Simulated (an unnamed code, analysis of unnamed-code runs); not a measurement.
Computed results, one entry a study.

SrAl2S4 (Cccm):Al_i (+1), core-level shifts. The cell holds 57 atoms: 8 Sr, 17 Al and 32 S. Its edges and angles: a = 14.695 Å, b = 11.978 Å, c = 11.937 Å, α = 75.8°, β = 52.2°, γ = 52.0°. It derives from SrAl2S4 (space group Cccm). Nearest the centre at fractional (0.111, 0.111, 0.889): Al57 at 0.18 Å, S27 at 2.87 Å, S30 at 2.87 Å, S45 at 2.97 Å, S46 at 2.98 Å, S42 at 3.17 Å, S44 at 3.18 Å, Sr2 at 3.22 Å. The cell carries charge +2. The calculation used plane-wave PAW DFT, PBEsol; single point of a charged defect supercell with a full core hole on one atom (and 1 further level or step) in the unnamed code and analysis of the unnamed code runs 0.2.0, with cutoff 420 eV, 1×1×1 k-mesh, smearing width 0.01 eV, host energy dense -1155.89 eV/atom, host miss at planned k 0.00465449 eV/atom, planned k 1x1x1 Gamma-centred, hole atom 1, distance 3.218 Å, cell from the host's, relaxed in a run of its own in one of its runs. The shift of S 2p on S27, 2.9 Å from the centre is +0.32 eV and the shift of S 2p on S45, 3.0 Å from the centre is +0.24 eV. The shift of Al 2p on Al57, 0.2 Å from the centre is +0.20 eV and the shift of Sr 3d on Sr2, 3.2 Å from the centre is -0.16 eV. It took 8 runs, 1.7 min in all on 4 threads of Arm Neoverse V2, shared host (the runs of this entry). The largest shift is +0.32 eV, on S27: the images of the charged defect can move it by tenths of an eV, so its size isn't settled. Total-energy differences hold the final-state screening. The far atom is only some ångströms off, so it stands for the bulk roughly; holes see their images. The cell carries charge +2 in a uniform background. One k-point samples the zone, so gaps and level spacings can miss the band edges. Limits: sampling at the zone centre alone can move energies of charged and open-shell states by tenths of an eV or more in cells of this size; PBEsol makes the gap too small and tends to spread out bound carriers.

[Hosts, paths, dates, database ids (printed as entryN), source tags and the programs' standing remarks are cut or masked in the printed files.]
